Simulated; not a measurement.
# The self-interstitial N_i (6-fold void) in Al3GaN4 (Pm) at charge −1

One charge state (−1) of a self-interstitial in Al3GaN4 (Pm), run in a cell of 96 host atoms with 1 N put in.

Program: an electronic-structure code. Level of theory: plane-wave PAW DFT, PBEsol and r2SCAN; relaxation and single points of a defect supercell at fixed charge in a uniform background. Results are calculated unless marked as measured.

### Step 1. Starting point

The cell holds 97 atoms: 36 Al, 12 Ga and 49 N. Its edges and angles: a = 10.087 Å, b = 9.390 Å, c = 10.836 Å, α = 90.0°, β = 90.0°, γ = 90.0°. It derives from Al3GaN4 (space group Pm). Nearest the centre at fractional (0.409, 0.288, 0.022): N97 at 0.00 Å, Al58 at 1.86 Å, Al67 at 1.86 Å, N24 at 1.86 Å, N15 at 1.86 Å, N54 at 2.03 Å, Al1 at 2.07 Å, Al74 at 2.47 Å. The cell carries charge −1.

The host's dielectric constants go in as inputs: (4.99, 4.79, 4.80) for the electrons alone, (9.98, 8.63, 8.67) with the ions, from a response run on this crystal (DFPT, PBEsol) at that run's own cell.

The cell's shortest repeat is 9.4 Å.

The run is spin-polarised, with the moment locked to 2 μB.

### Step 2. Relaxation, PBEsol

Each atom starts 0.05 Å or so off its site in a random direction. Forces are taken at one point at (¼, ¼, ¼). The cell holds 1 electron more than the neutral one, with a uniform background that keeps it neutral on the whole. The moment is locked at 2 μB to get this spin state; other moments, where tried, are runs of their own.

Input file qm1_M2.relax/input.yaml:

```yaml
crystal:
  lattice:
    - [5.04346018, 0.0, 0.00012639]
    - [0.0, 3.13005226, 0.0]
    - [-0.00322408, 0.0, 5.41800952]
  atoms:
    - { symbol: Al, position: [0.50022857, 0.5, 0.16733093] }
    - { symbol: Al, position: [0.00091951, 0.5, 0.83480524] }
    - { symbol: Al, position: [0.00108727, 0.0, 0.33169215] }
    - { symbol: Ga, position: [0.49941951, 0.0, 0.66620202] }
    - { symbol: "N", position: [0.11117457, 0.0, 0.66632662] }
    - { symbol: "N", position: [0.12245535, 0.5, 0.16715505] }
    - { symbol: "N", position: [0.6251239, 0.5, 0.84019356] }
    - { symbol: "N", position: [0.62319033, 0.0, 0.32629544] }
  supercell: [2, 3, 2]
  defects:
    - { interstitial: { symbol: "N", position: [0.408744, 0.288057, 0.022429] } }
total_charge: -1
basis:
  ecutwfc: 420
  xc_grid: 2
hamiltonian:
  xc: pbesol
kpoints:
  mp_grid: { grid: [1, 1, 1], shift: [0.25, 0.25, 0.25] }
magnetization:
  spin_polarized: true
  initial_magnetization: 2
  spin_locking: { lock_magnetization: hard }
scf:
  occupations: { method: fixed }
  max_iter: 100
output:
  forces: true
  charged_corrections: { epsilon: [4.99, 4.79, 4.8], static_epsilon: [9.98, 8.63, 8.67] }
relax:
  f_tol: 0.02
  max_steps: 80
  random_displacement: { amplitude: 0.05, seed: 6010 }
checkpoint:
  write: "../qm1_M2.relax.run"
  compress: false
  write_wavefunctions: true
  write_every: 100000
```

Started as:

```sh
dft run input.yaml --threads 4 --pin off --max-ram 14131MiB --backend cpu --events-out ev --progress --plain --runs-dir out
```

Numbers of over 12 decimals in the logs are rounded to 6 here.

What it wrote:

```text
[... repeated set-up lines and file paths are left out, and long positions are rounded to six places ...]
Engine: dft, x86_64-unknown-linux-gnu
Pseudopotentials: kind: paw
Pseudopotential: Al, paw, valence charge 3, recommended cutoff 420 eV (normal), Al.paw
Pseudopotential: Ga, paw, valence charge 13, recommended cutoff 420 eV (normal), Ga.paw
Pseudopotential: N, paw, valence charge 5, recommended cutoff 420 eV (normal), N.paw
Functional definition: PBEsol
  exchange = pbesol_x
  correlation = pbesol_c
Crystal: 97 atoms, lattice volume = 1026.364 Å³
Basis set: ecut = 420 eV, 20007 PW (Γ), exchange–correlation on 144×128×150 points (8 copies of the dense FFT grid, shifted against one another)
Bands: 353, of which v1, the nominal top of the filled ones, is band 255 counted from 1 (254 counted from 0)
Symmetry: 1 space group operations
k-points: 1
Non-local potential: Al, projectors of the file, l = 0: 2, l = 1: 2, l = 2: 1
Non-local potential: Ga, projectors of the file, l = 0: 2, l = 1: 2, l = 2: 3, l = 3: 1
Non-local potential: N, projectors of the file, l = 0: 2, l = 1: 2, l = 2: 1
PAW form: soft (Blöchl's): semilocal exchange-correlation on the pseudo side does not see the compensation charge
PAW frozen core: Al, regenerated for the run's functional, and the local potential with it (the file was generated under x = pbe(κ = 0.804, μ = 0.219515), c = pbe(β = 0.066725))
PAW frozen core: Ga, regenerated for the run's functional, and the local potential with it (the file was generated under x = pbe(κ = 0.804, μ = 0.219515), c = pbe(β = 0.066725))
PAW frozen core: N, regenerated for the run's functional, and the local potential with it (the file was generated under x = pbe(κ = 0.804, μ = 0.219515), c = pbe(β = 0.066725))
PAW one-centre angular grid: Al, 110 points (default); XC on 64 Gauss nodes
PAW one-centre angular grid: Ga, 590 points (default); XC on 64 Gauss nodes
PAW one-centre angular grid: N, 110 points (default); XC on 64 Gauss nodes
Initial density: superposition of atomic densities (chi_scale 0.1, normalization cell, long waves kept (reshape's long-wave potential 0.27 eV rms))
Starting moments: Σ|m| = 2 μB on 97 of 97 sites
Initial wavefunctions: pseudopotential atomic-orbital guess
Functional: x = pbesol(κ = 0.804, μ = 0.123457), c = pbesol(β = 0.046)
SCF iter   1: F=—  HF=-82495.797682 eV  |F-HF|=—  |Δ(HF+E_count)|=         —  Δρ=6.14e-2 (↑6.04e-2 ↓6.14e-2)  dr2=1.66e2  dr2_m=9.10e-1  M=2.000 μB ∫|m|=2.045 μB  β_m=0.30  ethr=3.10e-3  ⟨swp⟩=5.0  Hψ=2130  notcnv=0  defer=188
preconditioner: auto → Resta (q_TF=auto, 2.428 Å⁻¹)  ε∞=3.8  [insulator: Δε(μ)=0.659 eV  Ē_g=15.664 eV  n_scr=252 (ndim 8)  ℏωp=26.2 eV  f_vac=0.000  ε∞_Penn≈3.8]
spin=Collinear: Resta preconditioning applied to the charge; magnetization (m = ρ↑ − ρ↓) channel mixes plain (no charge-response kernel on spin).
SCF iter   2: F=—  HF=-82458.632186 eV  |F-HF|=—  |Δ(HF+E_count)|=    3.72e1  Δρ=3.28e-2 (↑3.22e-2 ↓3.28e-2)  dr2=4.40e1  dr2_m=4.63e-1  M=2.000 μB ∫|m|=2.040 μB  β_m=0.45  ethr=3.10e-3  ⟨swp⟩=2.0  Hψ=1242  notcnv=0  defer=188
SCF iter   3: F=—  HF=-82446.036060 eV  |F-HF|=—  |Δ(HF+E_count)|=    1.26e1  Δρ=1.27e-2 (↑1.25e-2 ↓1.27e-2)  dr2=3.76e0  dr2_m=7.79e-2  M=2.000 μB ∫|m|=2.122 μB  β_m=0.69  ethr=3.10e-3  ⟨swp⟩=2.5  Hψ=1045  notcnv=0  defer=191
SCF iter   4: F=—  HF=-82445.179457 eV  |F-HF|=—  |Δ(HF+E_count)|=   8.57e-1  Δρ=2.12e-3 (↑2.12e-3 ↓1.60e-3)  dr2=1.43e-1  dr2_m=2.48e-3  M=2.000 μB ∫|m|=2.105 μB  β_m=0.67  ethr=7.36e-4  ⟨swp⟩=3.0  Hψ=1230  notcnv=0  defer=191
SCF iter   5: F=—  HF=-82445.172166 eV  |F-HF|=—  |Δ(HF+E_count)|=   7.29e-3  Δρ=9.40e-4 (↑9.02e-4 ↓9.40e-4)  dr2=2.46e-2  dr2_m=2.83e-4  M=2.000 μB ∫|m|=2.097 μB  β_m=0.74  ethr=2.80e-5  ⟨swp⟩=3.5  Hψ=1040  notcnv=0  defer=192
SCF iter   6: F=—  HF=-82445.175492 eV  |F-HF|=—  |Δ(HF+E_count)|=   3.33e-3  Δρ=2.80e-4 (↑2.80e-4 ↓2.72e-4)  dr2=2.38e-3  dr2_m=3.57e-5  M=2.000 μB ∫|m|=2.090 μB  β_m=0.82  ethr=4.83e-6  ⟨swp⟩=2.5  Hψ=1238  notcnv=0  defer=192
SCF iter   7: F=—  HF=-82445.176468 eV  |F-HF|=—  |Δ(HF+E_count)|=   9.76e-4  Δρ=1.62e-4 (↑1.60e-4 ↓1.62e-4)  dr2=1.20e-3  dr2_m=7.58e-6  M=2.000 μB ∫|m|=2.089 μB  β_m=0.68  ethr=4.66e-7  ⟨swp⟩=2.0  Hψ=1031  notcnv=0  defer=192
SCF iter   8: F=—  HF=-82445.176249 eV  |F-HF|=—  |Δ(HF+E_count)|=   2.19e-4  Δρ=3.03e-5 (↑3.03e-5 ↓2.90e-5)  dr2=3.20e-5  dr2_m=3.60e-7  M=2.000 μB ∫|m|=2.089 μB  β_m=0.84  ethr=2.35e-7  ⟨swp⟩=2.0  Hψ=1029  notcnv=0  defer=192
SCF iter   9: F=—  HF=-82445.176270 eV  |F-HF|=—  |Δ(HF+E_count)|=   2.12e-5  Δρ=1.89e-5 (↑1.79e-5 ↓1.89e-5)  dr2=1.34e-5  dr2_m=7.91e-8  M=2.000 μB ∫|m|=2.089 μB  β_m=0.70  ethr=1.96e-9  ⟨swp⟩=3.5  Hψ=1735  notcnv=0
SCF iter  10: F=-82445.176266 eV  HF=-82445.176267 eV  |F-HF|=1.35e-7  |Δ(HF+E_count)|=   3.36e-6  Δρ=2.89e-6 (↑2.89e-6 ↓2.89e-6)  dr2=3.17e-7  dr2_m=2.46e-9  M=2.000 μB ∫|m|=2.089 μB  ethr=1.96e-9  ⟨swp⟩=3.5  Hψ=1735  notcnv=0
SCF 1 converged in 10 iterations: F = -82445.176266 eV  dr2 = 3.17e-7
  greatest PAW one-centre occupation: 0.996 electrons in one spin orbital (limit 2), on the Ga atom at site 27 (counted from 0), in its partial waves of l = 2
relax step   1: F+E_penalty+E_count = -82445.17626648 eV  Δ(F+E_penalty+E_count) = +0.000e0 eV  max|allowed force component| = 4.360e0 eV/Å  Δτ_max = 0.0000 Å  (10 SCF iters, dr2 threshold 1.00e-5 eV, accepted)
[... the SCF cycles and remarks between the steps are left out from here to the last step ...]
relax step   2: F+E_penalty+E_count = -82448.58267479 eV  Δ(F+E_penalty+E_count) = -3.406e0 eV  max|allowed force component| = 3.013e0 eV/Å  Δτ_max = 0.1446 Å  (7 SCF iters, dr2 threshold 1.00e-4 eV, accepted)
relax step   3: F+E_penalty+E_count = -82450.02851843 eV  Δ(F+E_penalty+E_count) = -1.446e0 eV  max|allowed force component| = 6.333e-1 eV/Å  Δτ_max = 0.2000 Å  (7 SCF iters, dr2 threshold 1.00e-4 eV, accepted)
relax step   4: F+E_penalty+E_count = -82450.10952031 eV  Δ(F+E_penalty+E_count) = -8.100e-2 eV  max|allowed force component| = 2.616e-1 eV/Å  Δτ_max = 0.0693 Å  (7 SCF iters, dr2 threshold 2.51e-5 eV, accepted)
relax step   5: F+E_penalty+E_count = -82450.13114109 eV  Δ(F+E_penalty+E_count) = -2.162e-2 eV  max|allowed force component| = 2.108e-1 eV/Å  Δτ_max = 0.0498 Å  (7 SCF iters, dr2 threshold 4.28e-6 eV, accepted)
relax step   6: F+E_penalty+E_count = -82450.15073750 eV  Δ(F+E_penalty+E_count) = -1.960e-2 eV  max|allowed force component| = 2.210e-1 eV/Å  Δτ_max = 0.0184 Å  (6 SCF iters, dr2 threshold 7.59e-6 eV, accepted)
[...]
relax step  20: F+E_penalty+E_count = -82450.17736922 eV  Δ(F+E_penalty+E_count) = +4.485e-2 eV  max|allowed force component| = 4.334e-1 eV/Å  Δτ_max = 0.0949 Å  (8 SCF iters, dr2 threshold 1.92e-6 eV, rejected (line search))
relax step  21: F+E_penalty+E_count = -82450.22238623 eV  Δ(F+E_penalty+E_count) = -1.626e-4 eV  max|allowed force component| = 3.782e-2 eV/Å  Δτ_max = 0.0143 Å  (9 SCF iters, accepted)
relax step  22: F+E_penalty+E_count = -82450.21597889 eV  Δ(F+E_penalty+E_count) = +6.407e-3 eV  max|allowed force component| = 1.066e-1 eV/Å  Δτ_max = 0.0475 Å  (7 SCF iters, dr2 threshold 8.43e-7 eV, rejected (line search))
SCF iter   1: F=—  HF=-82450.221923 eV  |F-HF|=—  |Δ(HF+E_count)|=         —  Δρ=1.08e-3 (↑9.20e-4 ↓1.08e-3)  dr2=1.18e-2  dr2_m=4.08e-3  M=2.000 μB ∫|m|=2.116 μB  β_m=0.30  ethr=2.37e-5  ⟨swp⟩=5.0  Hψ=1384  notcnv=0  defer=192
SCF iter   2: F=—  HF=-82450.221887 eV  |F-HF|=—  |Δ(HF+E_count)|=   3.61e-5  Δρ=7.60e-4 (↑6.53e-4 ↓7.60e-4)  dr2=5.40e-3  dr2_m=2.22e-3  M=2.000 μB ∫|m|=2.116 μB  β_m=0.63  ethr=2.32e-6  ⟨swp⟩=2.0  Hψ=873  notcnv=0  defer=192
SCF iter   3: F=—  HF=-82450.222872 eV  |F-HF|=—  |Δ(HF+E_count)|=   9.85e-4  Δρ=1.51e-4 (↑8.61e-5 ↓1.51e-4)  dr2=3.05e-4  dr2_m=6.54e-5  M=2.000 μB ∫|m|=2.116 μB  β_m=0.63  ethr=1.06e-6  ⟨swp⟩=2.0  Hψ=1030  notcnv=0  defer=191
SCF iter   4: F=—  HF=-82450.222874 eV  |F-HF|=—  |Δ(HF+E_count)|=   2.28e-6  Δρ=5.28e-5 (↑3.71e-5 ↓5.28e-5)  dr2=3.06e-5  dr2_m=8.95e-6  M=2.000 μB ∫|m|=2.116 μB  β_m=0.74  ethr=5.99e-8  ⟨swp⟩=2.0  Hψ=1027  notcnv=0  defer=188
SCF iter   5: F=—  HF=-82450.223030 eV  |F-HF|=—  |Δ(HF+E_count)|=   1.56e-4  Δρ=1.55e-5 (↑1.04e-5 ↓1.55e-5)  dr2=4.67e-6  dr2_m=6.04e-7  M=2.000 μB ∫|m|=2.116 μB  β_m=0.68  ethr=6.00e-9  ⟨swp⟩=2.0  Hψ=1028  notcnv=0  defer=188
SCF iter   6: F=—  HF=-82450.223030 eV  |F-HF|=—  |Δ(HF+E_count)|=   6.20e-7  Δρ=3.82e-6 (↑3.82e-6 ↓3.28e-6)  dr2=2.22e-7  dr2_m=5.78e-8  M=2.000 μB ∫|m|=2.116 μB  β_m=0.76  ethr=9.15e-10  ⟨swp⟩=2.0  Hψ=1000  notcnv=0  defer=188
iter 7 did not close the SCF: its close was put off for a magnetic moment that had not settled (scf_convergence_deferred on its scf_iter line)
SCF iter   7: F=-82450.223030 eV  HF=-82450.223030 eV  |F-HF|=5.18e-9  |Δ(HF+E_count)|=   4.82e-8  Δρ=1.06e-6 (↑1.02e-6 ↓1.06e-6)  dr2=2.54e-8  dr2_m=4.18e-9  M=2.000 μB ∫|m|=2.116 μB  β_m=0.88  ethr=1.96e-11  ⟨swp⟩=3.0  Hψ=1734  notcnv=0
SCF iter   8: F=-82450.223030 eV  HF=-82450.223030 eV  |F-HF|=1.33e-8  |Δ(HF+E_count)|=   7.45e-9  Δρ=6.08e-7 (↑6.01e-7 ↓6.08e-7)  dr2=1.45e-8  dr2_m=1.99e-10  M=2.000 μB ∫|m|=2.116 μB  ethr=4.98e-12  ⟨swp⟩=1.0  Hψ=1742  notcnv=0
SCF 23 converged in 8 iterations: F = -82450.223030 eV  dr2 = 1.45e-8
relax step  23: F+E_penalty+E_count = -82450.22302983 eV  Δ(F+E_penalty+E_count) = -6.436e-4 eV  max|allowed force component| = 1.814e-2 eV/Å  Δτ_max = 0.0185 Å  (8 SCF iters, accepted)
NSCF: frozen V_eff on 1 k-points
the band table was solved once a step of the walk had ended and its energy, with any forces and stress, was formed, with the checks that follow a solve (3323 applications of the Hamiltonian). They found nothing against the state; [...]
SCF converged after 8 iterations
Stability checked in part: among states of this total moment the steps that led to this state did not find it unstable. No probe was made; neither looks for a lower state of another moment (fixed_total_moment; see scf.lower_state_search)
Magnetization: 2.0000 μB (256.0000 up, 254.0000 down)
Absolute magnetization: 2.1198 μB (∫|ρ↑−ρ↓|, with the PAW one-centre terms)
Spin contamination: 0.0063 ħ² per cell (⟨S²⟩ above its minimum at these occupations)
Per-site moments (μB) at R_I (Å): [(-0.000841156, 0.784656), (0.000226507, 0.778178), (0.000492853, 0.782191), [... 94 left out ...]
Free energy (F): -82450.223030 eV
Harris-Foulkes:  -82450.223030 eV  (|F-HF|=1.33e-8)
Internal energy: -82450.223030 eV  (E = F + TS)
E sigma→0 (E₀):  -82450.223030 eV
Fermi energy:    9.097060 (↑ 8.953545, ↓ 9.097060) eV
--- Per-component energies (eV) ---
  E_band       = 326.372836
  E_kinetic    = 8832.677276
  E_local      = -38101.525517  (includes V_loc(G=0)·N_el)
  E_nonlocal   = 7762.515952
  E_hartree    = 16752.963230
  E_xc         = -5230.450610
  E_vxc        = -5569.093907  (∫ρ·V_xc dr)
  E_paw        = -45834.015748  (= ΣΔE_a)
  E_vpaw       = -6104.131146  (= ΣTr[D̂ρ^β])
  E_aug_tail   = 0.003667  (compensation charges beyond the density's cutoff)
  E_ewald      = -26644.812860
  E_core_change = 12.421581  (= ΣΔE_core)
  E_smearing   = -0.000000  (= −TS)
  E_closure    = 0.000000  (closes the sum)
  E_deformation_potential = -17.496685  (in the stress; not in F)
  Σ components = -82450.223030   (vs F -82450.223030, Δ=0.00e0)
--- Forces (eV/Å), atoms counted from 1 ---
  atom   1  Al    -0.00308373    -0.00016914     0.00498372
  atom   2  Al     0.00208626    -0.00249101     0.00020657
  [... 12 atoms left out ...]
  atom  15  N      0.00138307     0.00511200    -0.00364923
  [... 8 atoms left out ...]
  atom  24  N      0.00009099    -0.00242902     0.00167724
  [... 6 atoms left out ...]
  atom  31  N     -0.00154523    -0.00385675    -0.00070649
  [... 22 atoms left out ...]
  atom  54  N     -0.00517697     0.00411548    -0.00081957
  [... 3 atoms left out ...]
  atom  58  Al    -0.00059904     0.01813552     0.00660542
  [... 8 atoms left out ...]
  atom  67  Al    -0.00261569    -0.00072689    -0.00748749
  [... 6 atoms left out ...]
  atom  74  Al     0.00351469    -0.00165097    -0.00347269
  [... 2 atoms left out ...]
  atom  77  N     -0.00418534    -0.00128589     0.00158432
  [... 19 atoms left out ...]
  atom  97  N      0.00315671    -0.01530033    -0.00545373
  max |Σ_I F_I| component: 3.94e-5 eV/Å
--- Charged-cell corrections in eV (Makov–Payne, q = -1.000 e, ε = [9.980, 8.630, 8.670]) ---
  F (periodic)     = -82450.223030  (uncorrected; the corrections below are reported, never added to it)
  E_corr1          = +0.221687  (monopole, q²α_M/2ε̄L, of the cell on which ε is isotropic)
  F Makov-Payne    = -82450.001343  (F + E_corr1; no measured alignment; for a localised charge, not one spread in a band: unchecked)
  no potential alignment in this run, which stands beside a crystal: run the host's input off dft write-host-input, and read the two finished runs by dft place-levels (neither reads a slab, a wire or a sheet, whose cell leaves a vacuum)
--- Band table (eV) ---
  k-point 0 ↑: bands = ["-7.7576", "-7.3700", "-7.1137", "-7.0655", [... 345 left out ...] "17.5669", "17.6314", "17.6528", "17.7248"]
  k-point 0 ↓: bands = ["-7.5058", "-7.2108", "-7.0989", "-7.0470", [... 345 left out ...] "17.5774", "17.6423", "17.6683", "17.7422"]
--- Relaxed structure (23 steps of the walk, 17 accepted, 0 SCFs on fresh bases) ---
  F+E_penalty+E_count = -82450.22302983 eV   max|allowed force component| = 1.814e-2 eV/Å
  atoms:
    - { symbol: Al, position: [0.254182, 0.169324, 0.078100] }
    - { symbol: Al, position: [-0.001405, 0.164967, 0.417990] }
    [... 12 atoms left out ...]
    - { symbol: N, position: [0.296313, 0.147338, 0.908080] }
    [... 8 atoms left out ...]
    - { symbol: N, position: [0.301578, 0.333977, 0.174295] }
    [... 6 atoms left out ...]
    - { symbol: N, position: [0.303991, 0.503110, 0.915611] }
    [... 22 atoms left out ...]
    - { symbol: N, position: [0.570189, 0.159928, 0.089571] }
    [... 3 atoms left out ...]
    - { symbol: Al, position: [0.490001, 0.168225, 0.919681] }
    [... 8 atoms left out ...]
    - { symbol: Al, position: [0.503431, 0.340321, 0.162594] }
    [... 6 atoms left out ...]
    - { symbol: Al, position: [0.499259, 0.491898, 0.927488] }
    [... 2 atoms left out ...]
    - { symbol: N, position: [0.561599, 0.331734, 0.826637] }
    [... 19 atoms left out ...]
    - { symbol: N, position: [0.423944, 0.325715, 0.006417] }
```

The job ended after 7.1 min (4 threads of Intel Xeon Platinum 8488C (Sapphire Rapids), shared host; peak memory 3.9 GiB).

Relaxation path (22 of 23):

```csv
step,energy less that of the first step (eV),largest force component (eV/Å)
1,0.0000,4.3599
2,-3.4064,3.0131
3,-4.8523,0.6333
4,-4.9333,0.2616
5,-4.9549,0.2108
6,-4.9745,0.2210
7,-4.0794,2.7123
8,-4.9997,0.2125
9,-4.9815,0.3902
10,-5.0240,0.2087
11,-5.0295,0.1560
13,-5.0355,0.0543
14,-5.0380,0.1060
15,-5.0398,0.0478
16,-5.0415,0.0581
17,-5.0390,0.1506
18,-5.0437,0.0554
19,-5.0460,0.0493
20,-5.0011,0.4334
21,-5.0461,0.0378
22,-5.0397,0.1066
23,-5.0468,0.0181
```

Relaxation steps 7, 9, 12, 17, 20, 22 were tried and not accepted.

The atoms that moved most (Å, from the sites as typed, ahead of the random displacement, the mean shift of all atoms taken out):

```csv
atom,dx,dy,dz,length
N97,0.158,0.360,-0.174,0.430
N15,-0.159,-0.175,-0.131,0.270
N70,0.143,0.143,0.095,0.224
Ga12,-0.085,-0.124,-0.079,0.170
N24,-0.097,0.013,0.120,0.155
Al74,-0.008,-0.069,0.109,0.129
N54,0.095,-0.057,0.064,0.128
Al58,-0.101,0.021,0.024,0.106
```

The largest force component ends at 0.0181 eV/Å, within the tolerance of 0.02 eV/Å. The energy fell by 5.05 eV, counted from the randomly displaced start.

Neighbours of N97 at the end:

```csv
atom,distance (Å)
Al58,1.875
Al67,1.877
Al74,1.935
N24,2.200
N31,2.282
N54,2.326
N15,2.366
Al1,2.386
N77,2.394
```

(Part 1 of 2 ends here.)

[Logs are printed without paths, hosts, clocks, repeated set-up lines and the standing remarks that a program may print on its own settings, such as how far it seeks lower states.]

[Hosts, paths, dates, database ids (printed as entryN), source tags and the programs' standing remarks are cut or masked in the printed files.]

[A defect's name tells the site on which it was built; relaxed atoms can leave that site.]

[For some hosts the program warned that the k-mesh of the response run may be too coarse for force constants and the static dielectric constant; such warnings are not shown here.]
